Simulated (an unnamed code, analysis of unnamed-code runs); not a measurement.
# V_O in Na2WO4 (Fd-3m), charge +1, part 2 of 2

Aim: the structure, spin and electronic states of V_O in Na2WO4 (Fd-3m) with charge +1. The model is a cell of 56 host atoms with 1 O taken out.

unnamed code; plane-wave PAW DFT, PBEsol; relaxation and single points of a defect supercell at fixed charge in a uniform background.

So far: The structure; Geometry, PBEsol.

## (3) Levels and charges at this geometry

Level of this step: plane-wave PAW DFT, PBEsol; single point of a charged defect supercell on the structure relaxed with PBEsol (unnamed code).

This run also reports how far each state near the gap is spread, and the spin density at the nuclei.

Input file qp1_M1.point/input.yaml:

```yaml
crystal:
  checkpoint: "../qp1_M1.relax_smeared.run"
  host: checkpoint
total_charge: 1
basis:
  ecutwfc: 420
  xc_grid: 2
hamiltonian:
  xc: pbesol
kpoints:
  mp_grid: { grid: [1, 1, 1] }
magnetization:
  spin_polarized: true
  initial_magnetization: 1
  spin_locking: { lock_magnetization: hard }
scf:
  occupations: { method: fermi_dirac, width: 0.01 }
  max_iter: 80
output:
  forces: true
  eigenvalues: true
  charged_corrections:
    epsilon: 2.87
    static_epsilon: 6.09
    defect_position: [0.386712, 0.386712, 0.386712]
  eigenstates: { localisation: true }
  populations: true
  efg: {}
  band_densities: [{ bands: [v1, v1] }, { bands: [c1, c1] }]
  write_density: true
  write_potential: true
  volumetric_format: npy
checkpoint:
  read: "../qp1_M1.relax_smeared.run"
  write: "../qp1_M1.point.run"
  compress: false
  write_wavefunctions: false
  write_every: 100000
```

Command:

```sh
$ dft run input.yaml --threads 4 --pin off --max-ram 7536MiB --backend cpu --events-out ev --progress --plain --runs-dir out
```

Numbers of over 12 decimals in the logs are rounded to 6 here.

Output:

```text
[...]
crystal.checkpoint: the structure is that of <dir>, a `relax` run, at its step 6: its result, under pbesol at a charge of 1 e; 55 atoms read, 0 with a starting moment; crystal.structure_sha256 for this input is
W: output.efg is read without spin–orbit coupling, which moves field gradients at and beside such atoms by some per cent and up to a factor of two; PAW files take it under magnetization.noncollinear and magnetization.spin_orbit
[...]
Crystal: 55 atoms, lattice volume = 755.835 Å³
Basis set: ecut = 420 eV, 14771 PW (Γ), exchange–correlation on 128×128×128 points (8 copies of the dense FFT grid, shifted against one another)
Bands: 276, of which v1, the nominal top of the filled ones, is band 221 counted from 1 (220 counted from 0)
Symmetry: 1 space group operations
[...]
k-points: 1
[...]
Starting moments: Σ|m| = 1 μB on 55 of 55 sites; this step starts from the density that it was given
[...]
SCF iter   1: F=—  HF=-123096.184403 eV  |F-HF|=—  |Δ(HF+E_count)|=         —  Δρ=5.55e-7 (↑5.55e-7 ↓5.12e-7)  dr2=1.20e-8  dr2_m=1.37e-11  M=1.000 μB ∫|m|=1.121 μB  β_m=0.30  ethr=8.62e-12  ⟨swp⟩=3.0  Hψ=1330  notcnv=0
[...]
SCF iter   2: F=-123096.184403 eV  HF=-123096.184403 eV  |F-HF|=3.77e-9  |Δ(HF+E_count)|=  8.73e-10  Δρ=2.75e-7 (↑2.75e-7 ↓2.54e-7)  dr2=4.55e-9  dr2_m=7.43e-12  M=1.000 μB ∫|m|=1.121 μB  ethr=2.73e-12  ⟨swp⟩=7.0  Hψ=2369  notcnv=0
SCF 1 converged in 2 iterations: F = -123096.184403 eV  dr2 = 4.55e-9
[...]
SCF converged after 2 iterations
Magnetization: 1.0000 μB (221.0000 up, 220.0000 down)
Absolute magnetization: 1.1224 μB (∫|ρ↑−ρ↓|, with the PAW one-centre terms)
[...]
Per-site moments (μB) at R_I (Å): [(0.000491928, 0.942024), (-1.3264305006574495e-5, 0.978125), (8.643987790222024e-5, 0.973158), [... 52 left out ...]
Free energy (F): -123096.184403 eV
[...]
Internal energy: -123096.184403 eV  (E = F + TS)
E sigma→0 (E₀):  -123096.184403 eV
Fermi energy:    6.019568 (↑ 6.687061, ↓ 5.522579) eV
[...]
--- Forces (eV/Å), atoms counted from 1 ---
  atom   1  Na    -0.00089170     0.00065003    -0.00008222
  atom   2  Na    -0.00046505    -0.00199199    -0.00081388
  [... 2 atoms left out ...]
  atom   5  Na     0.00062119    -0.00061386     0.00097388
  [... 3 atoms left out ...]
  atom   9  Na    -0.00014739     0.00023716    -0.00036752
  [... 14 atoms left out ...]
  atom  24  W      0.00208387     0.00285834     0.00030202
  [... 1 atom left out ...]
  atom  26  O     -0.00190642    -0.00191021     0.00019533
  [... 2 atoms left out ...]
  atom  29  O     -0.00010459    -0.00075793    -0.00093735
  [... 4 atoms left out ...]
  atom  34  O      0.00039175    -0.00033374    -0.00190944
  [... 7 atoms left out ...]
  atom  42  O      0.00206271     0.00283400     0.00339274
  [... 4 atoms left out ...]
  atom  47  O      0.00294478     0.00275741     0.00372727
  [... 4 atoms left out ...]
  atom  52  O      0.00335546     0.00351462     0.00208896
  [... 3 atoms left out ...]
  max |Σ_I F_I| component: 8.43e-5 eV/Å
--- PAW observables at the nuclei: V_zz in 10²¹ V/m², potentials from the cell's mean, atoms counted from 1 ---
  atom   1  Na V_zz =    +1.284234   η = 0.4310   by run symmetry: allowed
            electrostatic potential = -979.584268 V   contact ρ = 5876.096824 e/Å³   contact ρ_s (e/Å³): all electrons +0.022768, valence +0.022042
  [... 6 lines on atoms farther from the defect left out ...]
  atom   5  Na V_zz =    +1.280860   η = 0.4333   by run symmetry: allowed
[...]
atom   9  Na V_zz =    +1.283276   η = 0.4310   by run symmetry: allowed
[...]
atom  24  W  V_zz =   +60.426013   η = 0.0011   by run symmetry: allowed
[...]
atom  26  O  V_zz =    +1.662176   η = 0.4133   by run symmetry: allowed
[...]
atom  29  O  V_zz =    +1.661989   η = 0.4144   by run symmetry: allowed
[...]
atom  34  O  V_zz =    +1.660909   η = 0.4145   by run symmetry: allowed
[...]
atom  42  O  V_zz =    +5.053903   η = 0.5376   by run symmetry: allowed
[...]
atom  47  O  V_zz =    +5.053640   η = 0.5379   by run symmetry: allowed
[...]
atom  52  O  V_zz =    +5.055216   η = 0.5384   by run symmetry: allowed
[...]
--- Charged-cell corrections in eV (Makov–Payne, q = +1.000 e, ε = 2.870 of the electrons, 6.090 with the ions) ---
[...]
E_corr1          = +0.781392  (monopole, q²α_M/2εL)
  F Makov-Payne    = n/a  (the rows are of the electrons' constant alone; dft place-levels tells what screens the charge)
[...]
--- Band table (eV) ---
[...]
--- Löwdin populations: 55 sites ---
  site symbol       q [e]    m [muB]
     0     Na      8.2644     0.0140
     1     Na      8.2614     0.0001
  [... 2 atoms left out ...]
     4     Na      8.2644     0.0140
  [... 3 atoms left out ...]
     8     Na      8.2644     0.0140
  [... 14 atoms left out ...]
    23      W     12.5262     0.8559
  [... 1 atom left out ...]
    25      O      6.7393     0.0077
  [... 2 atoms left out ...]
    28      O      6.7394     0.0077
  [... 4 atoms left out ...]
    33      O      6.7394     0.0077
  [... 7 atoms left out ...]
    41      O      6.6334    -0.0062
  [... 4 atoms left out ...]
    46      O      6.6336    -0.0062
  [... 4 atoms left out ...]
    51      O      6.6334    -0.0062
  [... 3 atoms left out ...]
  spilling = 0.004533 (of n_electrons = 441.000000)
--- Band densities, each state counted as filled ---
  window                                       electrons  max residual (eV)  cut levels
  bands: [v1, v1]                    1.000000 + 1.000000             5.1e-5           0
  bands: [c1, c1]                    1.000000 + 1.000000             2.4e-5           2
```

Wall time 24 s (4 threads of Arm Neoverse N1, shared host); peak memory 1.4 GiB; 86 s of CPU time.

From eigenstates.tsv, first k-point; energies on the run's zero. The participation number counts the atoms that a state is spread over, of 55; bands count from 0.

```tsv
spin	band	energy (eV)	occupation	participation	largest share on	share
down	214	4.239	1.00	14.5	O30	0.11
down	215	4.261	1.00	15.4	O40	0.12
down	216	4.261	1.00	15.4	O40	0.12
down	217	4.317	1.00	22.2	O28	0.07
down	218	4.318	1.00	22.3	O32	0.07
down	219	4.327	1.00	22.4	O48	0.06
down	220	6.712	0.00	2.4	W24	0.64
down	221	8.461	0.00	2.6	W24	0.58
down	222	8.462	0.00	2.6	W24	0.58
down	223	9.354	0.00	35.9	W24	0.09
down	224	9.548	0.00	16.9	W17	0.13
up	215	4.260	1.00	15.5	O40	0.11
up	216	4.260	1.00	15.5	O40	0.12
up	217	4.314	1.00	22.2	O53	0.06
up	218	4.314	1.00	22.3	O45	0.07
up	219	4.323	1.00	22.2	O48	0.06
up	220	5.327	1.00	2.6	W24	0.62
up	221	8.054	0.00	2.7	W24	0.56
up	222	8.055	0.00	2.7	W24	0.56
up	223	9.206	0.00	29.7	W24	0.11
up	224	9.537	0.00	19.0	W17	0.12
up	225	9.565	0.00	7.4	W17	0.32
```

Under PBEsol at the zone centre alone, the highest filled state is spin up, spread over 3 of 55 atoms, and the lowest empty one, 1.39 eV above it, is spin down, spread over 2 of 55 atoms.

Löwdin populations of the atoms near the centre, and their excess over far atoms of the same element, which can also hold differences between inequivalent host sites (the log counts sites from 0):

```tsv
atom	distance from the centre (Å)	electrons	excess
W24	2.03	12.526	0.269
Na1	2.60	8.264	0.002
Na9	2.61	8.264	0.002
Na5	2.61	8.264	0.002
O42	2.99	6.633	-0.096
O52	2.99	6.633	-0.096
O47	2.99	6.634	-0.095
O34	3.11	6.739	0.010
```

The largest moments in the atoms' spheres: W24 0.19, O52 -0.01, O47 -0.01, O42 -0.01, O25 0.01, O35 0.01 μB.

Isotropic hyperfine couplings from the contact spin densities (Fermi contact term with core polarisation, no dipolar part), the largest:

```tsv
atom	isotope	distance from the centre (Å)	contact spin density (e/Å³)	A (MHz)
W24	183W	2.03	54.0	1507.3
O42	17O	2.99	0.0661	-5.9
O47	17O	2.99	0.0661	-5.9
O52	17O	2.99	0.0661	-5.9
O25	17O	3.12	0.0634	-5.7
O34	17O	3.11	0.0634	-5.7
O35	17O	3.12	0.0634	-5.7
O29	17O	3.11	0.0634	-5.7
O26	17O	3.11	0.0633	-5.7
O31	17O	3.12	0.0631	-5.7
```

Spin density in the ac plane at fractional y = 0.387, through the centre, with atoms of Na and O within 0.45 Å of it.

Ten even steps from '0' (-0.02 e/Å³) to '9' (0.12 e/Å³), each cell a mean:
```
11111111111111111111111111
11111111111111111111111111
11111111111111111111111111
11111111111111111111111111
11111111111111111111111111
11111111111111111111111111
11111111111111111111111111
11111111111111111111111111
11112211111111101111111111
11112111112211100111111111
11111111123332111111111111
11111111235664211111111111
11111111246897321111111111
11111111235786421111111111
11111111234554321111111111
11111111222333211111111111
11111111112222111111111111
11111111111111111111111111
11111111111111111111111111
11111111111111122111111111
11111111111111112111111111
11111111111111111111111111
11111111111111111111111111
11111111111111111111111111
```
Columns run along a (9.1 Å), rows up along c (9.1 Å). Atoms in or near the plane, at fractional coordinates: Na at (0.10, 0.37), Na at (0.63, 0.88), Na at (0.37, 0.10), Na at (0.88, 0.63), O at (0.14, 0.62), O at (0.63, 0.14), O at (0.37, 0.85), O at (0.85, 0.37), O at (0.11, 0.11), O at (0.62, 0.62), O at (0.89, 0.89).

Electrostatic potential energy in the ac plane at fractional y = 0.387, through the centre, with atoms of Na and O within 0.45 Å of it. With pseudopotentials it is smooth inside the atoms' cores, unlike the true potential.

Ten even steps from '0' (-45 eV) to '9' (11 eV), each cell a mean:
```
77899999999999988899998777
88999999978999841379983137
99999999523799710069961027
99999998301699831279984259
99999988634899987789998899
99999888889999999999999999
99998888999999999999998889
99744789999999954699973258
99511599999999610289850028
99622699999998620389961048
99977999999888865799987689
99999999999887889999999999
99889999999988889999999999
97447999999998899999965799
83004899999999999999721389
84005899999999999999721389
97568999999999999988875799
99999999999999999988899999
99999999999999987888899999
99657999867899842389999999
96103898511689720279999999
85103898300489953599999998
77547998623799999999999987
67899999988999999999999987
```
Columns run along a (9.1 Å; values clipped at the 3rd and 97th percentile), rows up along c (9.1 Å). Atoms in or near the plane, at fractional coordinates: Na at (0.10, 0.37), Na at (0.63, 0.88), Na at (0.37, 0.10), Na at (0.88, 0.63), O at (0.14, 0.62), O at (0.63, 0.14), O at (0.37, 0.85), O at (0.85, 0.37), O at (0.11, 0.11), O at (0.62, 0.62), O at (0.89, 0.89).

Valence density in the ac plane at fractional y = 0.387, through the centre, with atoms of Na and O within 0.45 Å of it. It is the smooth field of the valence electrons, not physical close to the nuclei.

Values in e/Å³, 13 rows by 16 columns, each cell a mean:
```
 0  0  0  0  0  0  0  0  0  1  3  0  0  1  3  1
 0  0  0  0  1  3  4  1  0  6 12  1  0  3  6  2
 0  0  0  0  0  2  2  0  0  1  1  0  0  0  1  0
 0  0  1  0  0  0  0  0  0  0  0  0  0  0  1  0
 0  2  5  2  0  0  0  0  1  4  4  1  0  5 12  1
 0  1  2  1  0  0  0  0  1  2  3  0  0  2  4  0
 0  0  0  0  0  0  0  0  0  0  0  0  0  0  0  0
 0  6  3  0  0  0  0  0  0  0  0  0  1  3  2  0
 1  8  4  0  0  0  0  0  0  0  0  0  1  4  3  0
 0  0  0  0  0  0  0  0  0  0  0  0  0  0  0  0
 0  2  2  0  0  1  1  0  0  2  3  1  0  0  0  0
 1  5  5  1  0  7 10  1  0  2  3  1  0  0  0  0
 1  1  1  0  0  1  2  0  0  0  0  0  0  0  0  0
```
Columns run along a (9.1 Å), rows up along c (9.1 Å). Atoms in or near the plane, at fractional coordinates: Na at (0.10, 0.37), Na at (0.63, 0.88), Na at (0.37, 0.10), Na at (0.88, 0.63), O at (0.14, 0.62), O at (0.63, 0.14), O at (0.37, 0.85), O at (0.85, 0.37), O at (0.11, 0.11), O at (0.62, 0.62), O at (0.89, 0.89).

From the caveats of place-levels on the PBEsol run of this state at the zone centre alone, each cut to its opening words:

- charge +1 (1 μB): its only k-point is the zone centre, where a defect's energies can be off by tenths of an eV or more
- charge +1 (1 μB): flagged: stability check not made

## (4) Summary of results

| Property | Result |
| --- | --- |
| charge | +1 |
| total moment | 1.00 μB, locked in the input |
| energy gained in the first finished relaxation of this state as set up | 1.86 eV, from the randomly displaced start |
| largest displacement from the ideal sites | 0.24 Å |
| atoms nearest to the centre | W 2.03, Na 2.60, Na 2.61, Na 2.61, O 2.99, O 2.99, O 2.99 Å |
| highest filled state at the first k-point | spin up, spread over 3 of 55 atoms |
| lowest empty state at the first k-point | 1.39 eV above it, spin down, spread over 2 of 55 atoms |
| largest contact hyperfine coupling | 1507 MHz (183W, W24) |

In words: At charge +1 the cell relaxes by 1.86 eV from its start (a figure that depends in part on that start) in its first finished relaxation; after the last one (PBEsol) atoms stand up to 0.24 Å from the ideal sites; at the first k-point the highest filled state is spread over 3 of 55 atoms and the lowest empty one lies 1.39 eV above it. place-levels (PBEsol) holds charge +1 at 1 μB. The energy fell by 1.859 eV from the randomly displaced start; against the sites as typed, W24 ends farthest off, by 0.24 Å, once the mean shift is taken out. Against a neutral run at the same places, place-levels reads the difference in charge as narrow (1.12 Å where it is widest against the cell, wide from 1.58 Å); the carrier so read can be that of either run. Limits: sampling at the zone centre alone can move energies of charged and open-shell states by tenths of an eV or more in cells of this size; PBEsol makes the gap too small and tends to spread out bound carriers; spin–orbit coupling, which can matter with heavy atoms, is left out.

[Logs are printed without paths, hosts, clocks, repeated set-up lines and the standing remarks that a program may print on its own settings, such as how far it seeks lower states.]

[Hosts, paths, dates, database ids (printed as entryN), source tags and the programs' standing remarks are cut or masked in the printed files.]

[A defect's name tells the site on which it was built; relaxed atoms can leave that site.]

[For some hosts the program warned that the k-mesh of the response run may be too coarse for force constants and the static dielectric constant; such warnings are not shown here.]
